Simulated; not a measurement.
Two G0W0 runs on MgF2 (Sellaite).

It takes space group P4_2/mnm (No. 136, tetragonal). Conventional cell: a = 4.625 Å, b = 4.625 Å, c = 3.052 Å, α = 90.00°, β = 90.00°, γ = 90.00°. Mg has 6 F at 1.98 to 2.00 Å nearest. Nearest to F lie 3 Mg at 1.98 to 2.00 Å. Farther neighbours and most contacts between anions are not listed.

```
Mg F
1.0
     4.62500    0.00000    0.00000
     0.00000    4.62500    0.00000
     0.00000    0.00000    3.05200
Mg F
2 4
Cartesian
  0.0000 0.0000 0.0000
  2.3125 2.3125 1.5260
  1.4014 1.4014 0.0000
  0.9111 3.7139 1.5260
  3.2236 3.2236 0.0000
  3.7139 0.9111 1.5260
```

The cell and positions come from the Crystallography Open Database and are kept as given unless a step says otherwise.

The first (start PBE, 4×4×6 mesh, 657 empty bands, screening to 270 eV, hard PAW files; 1 × NVIDIA H100 80GB HBM3 (shared by 3 runs) with 4 threads of AMD EPYC 7R13 (Zen 3), shared host) gave, on its mesh: starting gap 7.12 eV, G0W0 gap 11.61 eV, RPA ε∞ (mean) 1.94, 63 s.

Question: The second changes empty bands from 657 to 1098 and screening cutoff (eV) from 270.0 to 380. What does it give?

It gave: starting gap 7.12 eV, G0W0 gap 11.75 eV, RPA ε∞ (mean) 1.94, 2.8 min. The G0W0 gap moves by +0.14 eV, +0.00 eV from the start and +0.14 eV from the correction. Σc changes by −0.18 eV at the valence top and −0.04 eV at the conduction bottom, and Σx − Vxc between them by +0.00 eV.

Limits: not at the basis limit.

[Paths, hosts, dates, memory and timing lines, banners, echoed tables and standing remarks are left out of the program output.]

[Logs are printed without paths, hosts, clocks, repeated set-up lines and the standing remarks that a program may print on its own settings, such as how far it seeks lower states.]

[Runs of the session that timed out or met a known fault of the program may be left out.]

[Cells called generated may have been cut or substituted from an entry of the Crystallography Open Database or the Materials Project.]

[Hosts, paths, dates, database ids (printed as entryN), source tags and the programs' standing remarks are cut or masked in the printed files.]
